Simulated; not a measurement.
# Quasiparticle gap of BiTeI (P3m1), part 2 of 3

Wanted: the gap of BiTeI (P3m1) with a many-body correction, and the time that it takes.

LDA, then G0W0 on it, plane waves, PAW. Known limits of the many-body steps: finite bands, screening cutoff and k mesh; no spin-orbit coupling in G0W0.

So far. Step 2 (Bands along the symmetry lines): Over mesh and path the gap is 1.072 eV, from k = (0.033, 0.033, 0.500) to k = (0.000, 0.000, 0.500). The least direct gap found is 1.114 eV, at k = (0.000, 0.000, 0.500). On the 6×6×4 mesh alone the same run gives 1.114 eV, so that mesh misses an edge of LDA: 1.114 − 1.072 = +0.042 eV.

## Step 3: G0W0 on the 6×6×2 mesh

G0W0 replaces the xc potential by a self-energy built once from the orbitals of the start. Levels are corrected in the window of bands that the input names, at points of the mesh.

This step: G0W0 on LDA, plane waves, PAW; PAW set soft_1.

The input, input.yaml:

```yaml
crystal:
  lattice:
    - [4.3391, 0.0, 0.0]
    - [-2.16955, 3.757771, 0.0]
    - [0.0, 0.0, 6.854]
  atoms:
    - { symbol: Bi, position: [0.0, 0.0, 0.921036962] }
    - { symbol: Te, position: [0.6666666667, 0.3333333333, 0.6749445751] }
    - { symbol: I, position: [0.3333333333, 0.6666666667, 0.2233184529] }
kpoints:
  mp_grid: { grid: [6, 6, 2] }
hamiltonian:
  xc: lda
  pseudopotentials: { kind: paw, paw: { folder: soft_1 }, xc_functional: pbe }
scf:
  occupations: { method: fixed }
gw:
  n_empty_bands: 717
  ecut_chi: 200.0
  qp_bands: [v2, c2]
  qp_kpoints: band_edges
  screening: { model: contour_deformation }
```

Run with:

```bash
$ dft run input.yaml --threads 3 --pin off --max-ram 92160MiB --backend cuda --events-out ev --progress --plain --runs-dir out --devices 1 --max-vram 13GiB
```

Numbers of over 12 decimals in the logs are rounded to 6 here.

Output:

```text
GPUs: using 1 of 1 available (devices: 1).
[...]
GPU FFT provider: cuFFT
GPU libraries: cuBLAS 13.8.2, cuFFT 12.4.0, cuSOLVER 12.3.4
Crystal: 3 atoms, lattice volume = 111.757 Å³
Basis set: ecut = 420 eV, 2213 PW (Γ)
Bands: 29, of which v1, the nominal top of the filled ones, is band 24 counted from 1 (23 counted from 0)
Symmetry: 6 space group operations
[...]
k-points: 14 of 72 (time reversal used)
[...]
GPU buffer pool allocated for 43200 grid points (all kernels)
[...]
SCF iter   1: F=—  HF=-26274.070321 eV  |F-HF|=—  |Δ(HF+E_count)|=         —  Δρ=4.55e-2  dr2=1.19e1  ethr=3.10e-3  ⟨swp⟩=5.0  Hψ=1507  notcnv=0  defer=33
[...]
SCF iter   8: F=-26272.032416 eV  HF=-26272.032416 eV  |F-HF|=1.61e-8  |Δ(HF+E_count)|=   4.22e-7  Δρ=6.87e-6  dr2=7.71e-8  ethr=2.08e-10  ⟨swp⟩=13.4  Hψ=2306  notcnv=0
SCF 1 converged in 8 iterations: F = -26272.032416 eV  dr2 = 7.71e-8
[...]
NSCF: frozen V_eff on 14 k-points, pencils in batches of 32, up to order 116
the band table was solved once the SCF had ended and its energy, with any forces and stress, was formed, with the checks that follow a solve (2097 applications of the Hamiltonian). They found nothing against the state; the energy, forces and stress were not computed again (output.eigenvalues in the input reference)
[...]
NSCF: frozen V_eff on 14 k-points
G₀W₀ screening: q 1/14
[... further progress lines ...]
SCF converged after 8 iterations
Free energy (F): -26272.032416 eV
[...]
Internal energy: -26272.032416 eV  (E = F + TS)
E sigma→0 (E₀):  -26272.032416 eV
Fermi energy:    7.036900 eV
[...]
--- Band table (eV; the first three rows and the last of 14) ---
  k-point 0: bands = [... 20 lower, 5.7107, 6.1986, 6.1986, 6.2768, 8.6019, 9.1446, 9.1446, 12.9342, ... 1 higher]
  k-point 1: bands = [... 20 lower, 5.6066, 6.4222, 6.4222, 7.0369, 8.1500, 8.8585, 8.8585, 12.4898, ... 1 higher]
  k-point 2: bands = [... 20 lower, 5.1611, 6.3202, 6.3578, 6.8144, 8.6730, 9.3528, 9.3669, 12.4868, ... 1 higher]
  k-point 13: bands = [... 20 lower, 3.3696, 6.0458, 6.2733, 6.6020, 8.9993, 9.4981, 9.9593, 13.6489, ... 1 higher]
--- G₀W₀: contour deformation, 7 samples at zero and on the imaginary axis and 1 off it, 72 q-points, 717 empty bands' worth ---
  eigenvalues of the whole cell's RPA ε∞ on this k-mesh (on a slab, of 1 + 4πα/V) = 9.5547, 13.9261, 13.9261; static W/v taken at q = 0 is 0.087382
  bands read: the sum over 741 bands ends inside a degenerate multiplet in 1 slot, whose members it reads at an even weight; the widest, k=1: bands 741 to 742 (counted from 1) at 1/2 each
  gw.qp_kpoints: band_edges: 10 of 14 stored k-points solved, in 1 pass; an edge of the gap read off the rows below is read off those points alone
    valence top: of the k-points left out ik 8 came nearest to being solved in a further pass, in band 24 (counted from 1, as in the quasiparticle table): it holds the edge there only if its correction is more favourable than any solved in that band by at least 0.525 eV; those differ by 0.173 eV
    conduction bottom: of the k-points left out ik 8 came nearest to being solved in a further pass, in band 25 (counted from 1, as in the quasiparticle table): it holds the edge there only if its correction is more favourable than any solved in that band by at least 1.229 eV; those differ by 0.054 eV
    ik  band        ε_KS         Σx   Σc(E_QP)       V_xc       Z   E_QP_lin       E_QP  E_QP is
     0    23      6.1986   -15.9976     1.1263   -14.4373  0.7380     5.7600     5.7646  root
     0    24      6.2768   -15.4070     0.9427   -14.1244  0.7368     5.9338     5.9368  root
     0    25      8.6019    -9.8110    -3.4335   -13.4107  0.7641     8.7685     8.7680  root
     0    26      9.1446   -10.3296    -3.5244   -14.0489  0.7536     9.3402     9.3395  root
     1    23      6.4222   -16.2686     1.0726   -14.7430  0.7417     5.9646     5.9692  root
     1    24      7.0369   -15.1195     0.1599   -14.6499  0.7539     6.7258     6.7273  root
     1    25      8.1500   -10.0289    -3.2792   -13.4855  0.7732     8.3278     8.3274  root
     1    26      8.8585   -10.0693    -3.3513   -13.6141  0.7601     9.0526     9.0520  root
     2    23      6.3578   -16.5916     1.2545   -14.8637  0.7376     5.8790     5.8844  root
     2    24      6.8144   -16.0681     0.8000   -14.8692  0.7447     6.4123     6.4155  root
     2    25      8.6730    -9.6378    -3.4766   -13.3108  0.7661     8.8701     8.8695  root
     2    26      9.3528   -10.1500    -3.7283   -14.0948  0.7538     9.5703     9.5692  root
     3    23      6.1622   -16.2886     1.3191   -14.4971  0.7343     5.6840     5.6899  root
     3    24      6.6768   -15.2144     0.5505   -14.3159  0.7474     6.3264     6.3288  root
     3    25      8.9658   -10.4327    -3.4984   -14.1175  0.7615     9.1528     9.1522  root
     3    26      9.4016   -10.4636    -3.5818   -14.2494  0.7515     9.6065     9.6056  root
     4    23      6.2865   -16.6765     1.3498   -14.8324  0.7358     5.7861     5.7922  root
     4    24      6.6150   -15.9757     0.9031   -14.6601  0.7425     6.1989     6.2026  root
     4    25      8.7175    -9.4144    -3.5536   -13.1692  0.7665     8.9194     8.9187  root
     4    26      9.5865    -9.9469    -3.7025   -13.8663  0.7506     9.8044     9.8034  root
     6    23      6.2141   -16.6607     1.3955   -14.7643  0.7346     5.7066     5.7131  root
     6    24      6.5681   -15.9776     0.9464   -14.6080  0.7421     6.1409     6.1449  root
     6    25      8.6148    -9.1090    -3.5373   -12.8481  0.7691     8.8173     8.8166  root
     6    26      9.6078    -9.7537    -3.6921   -13.6599  0.7520     9.8229     9.8219  root
     7    23      5.6951   -16.3558     1.7168   -14.1350  0.7211     5.1825     5.1911  root
     7    24      5.9927   -16.3552     1.4902   -14.3825  0.7288     5.5035     5.5103  root
     7    25      9.2856    -8.3819    -3.6870   -12.2567  0.7632     9.4741     9.4735  root
     7    26      9.5457    -9.5847    -3.7654   -13.5294  0.7528     9.7258     9.7250  root
     9    23      5.6303   -16.0352     1.6841   -13.8675  0.7199     5.1388     5.1468  root
     9    24      6.8178   -16.2471     0.7895   -15.0440  0.7460     6.4008     6.4041  root
     9    25      9.0273    -9.8952    -3.5671   -13.6821  0.7609     9.2480     9.2471  root
     9    26     10.1098   -10.2693    -4.0412   -14.5251  0.7367    10.3258    10.3244  root
    11    23      5.9488   -16.2050     1.4908   -14.2404  0.7278     5.4684     5.4751  root
    11    24      6.3970   -16.1294     1.0611   -14.6346  0.7394     5.9589     5.9634  root
    11    25      9.3055    -9.3265    -3.6626   -13.1841  0.7590     9.5012     9.5005  root
    11    26      9.7466    -9.3833    -3.8921   -13.4971  0.7512     9.9695     9.9684  root
    13    23      6.2733   -16.3692     1.3812   -14.5103  0.7325     5.7895     5.7956  root
    13    24      6.6020   -16.3530     0.9599   -14.9575  0.7431     6.1622     6.1664  root
    13    25      8.9993    -8.9079    -3.5866   -12.6878  0.7635     9.1931     9.1925  root
    13    26      9.4981    -9.1231    -3.8411   -13.1968  0.7577     9.7318     9.7306  root
```

It took 72 s on 1 × NVIDIA H100 80GB HBM3 (shared by 6 runs) with 3 threads of AMD EPYC 7R13 (Zen 3), shared host; peak memory 2.6 GiB.

Numbers from this step:

```yaml
bands_summed: 741
rpa_eps_infinity_on_this_mesh_eigenvalues: 9.555, 13.93, 13.93
plane_waves_in_the_screening_matrix: 711
q_points_in_the_mesh: 72
g0w0_gap_over_the_corrected_points: 1.600 eV
k_of_the_valence_top: 0, 0, -0.5
k_of_the_conduction_bottom: 0, 0, -0.5
starting_gap_on_the_mesh: 1.113 eV
z_at_the_valence_top: 0.7539
z_at_the_conduction_bottom: 0.7732
least_direct_g0w0_gap_over_the_corrected_points: 1.600 eV
```

Over 10 of 14 irreducible mesh points the G0W0 gap is 1.600 eV, direct, at k = (0.000, 0.000, -0.500). The LDA gap of this run on the mesh is 1.113 eV. The two states that bound the G0W0 gap lie that far apart at the start, so the correction of the gap is 1.600 − 1.113 = +0.487 eV. The start of this run differs from the step before in mesh (6×6×4 and 6×6×2).

Labels follow the order of the start: v1 is the top filled band, c1 the lowest empty one; levels that stay degenerate share a row, the window can cut a multiplet, doubted levels are not marked in this list, bands outside the window were not corrected, and the list may be a part of the corrected levels. The levels before and after the correction (eV, zero at the valence-band top of each column):

```
           conduction bottom  valence top
Kohn-Sham               1.11         0.00
     G0W0               1.60         0.00
```

```
                   level  occupation  energy (eV)
Kohn-Sham  (0 0 -0.5) v2           2       -0.615
Kohn-Sham  (0 0 -0.5) v1           2        0.000
Kohn-Sham  (0 0 -0.5) c1           0        1.113
Kohn-Sham  (0 0 -0.5) c2           0        1.822
     G0W0  (0 0 -0.5) v2           2       -0.758
     G0W0  (0 0 -0.5) v1           2        0.000
     G0W0  (0 0 -0.5) c1           0        1.600
     G0W0  (0 0 -0.5) c2           0        2.325
```

The parts of the quasiparticle energy for the two states that bound the G0W0 gap, in eV on the run's own scale (QP = start + Σx + Σc − Vxc, with Σc at the quasiparticle energy):

```
             edge                       k  band  start       Σx      Σc      Vxc      Z     QP
      valence top  (0.000, 0.000, -0.500)    24  7.037  −15.120   0.160  −14.650  0.754  6.727
conduction bottom  (0.000, 0.000, -0.500)    25  8.150  −10.029  −3.279  −13.486  0.773  8.327
```

(Part 2 of 3 ends here.)

[Paths, hosts, dates, memory and timing lines, banners, echoed tables and standing remarks are left out of the program output.]

[Logs are printed without paths, hosts, clocks, repeated set-up lines and the standing remarks that a program may print on its own settings, such as how far it seeks lower states.]

[Runs of the session that timed out or met a known fault of the program may be left out.]

[Cells called generated may have been cut or substituted from an entry of the Crystallography Open Database or the Materials Project.]

[Hosts, paths, dates, database ids (printed as entryN), source tags and the programs' standing remarks are cut or masked in the printed files.]

[Where an RPA ε∞ is given, it is that of the G0W0 mesh and is not shown converged in it. Names of k-points follow the symmetry that the program found, which can be lower than the space group named. Band edges on a path are those of the sampled points; other points can move an edge, and change direct to indirect where valleys lie close.]

[Hybrid gaps are those of their k-mesh and are not shown converged in it.]
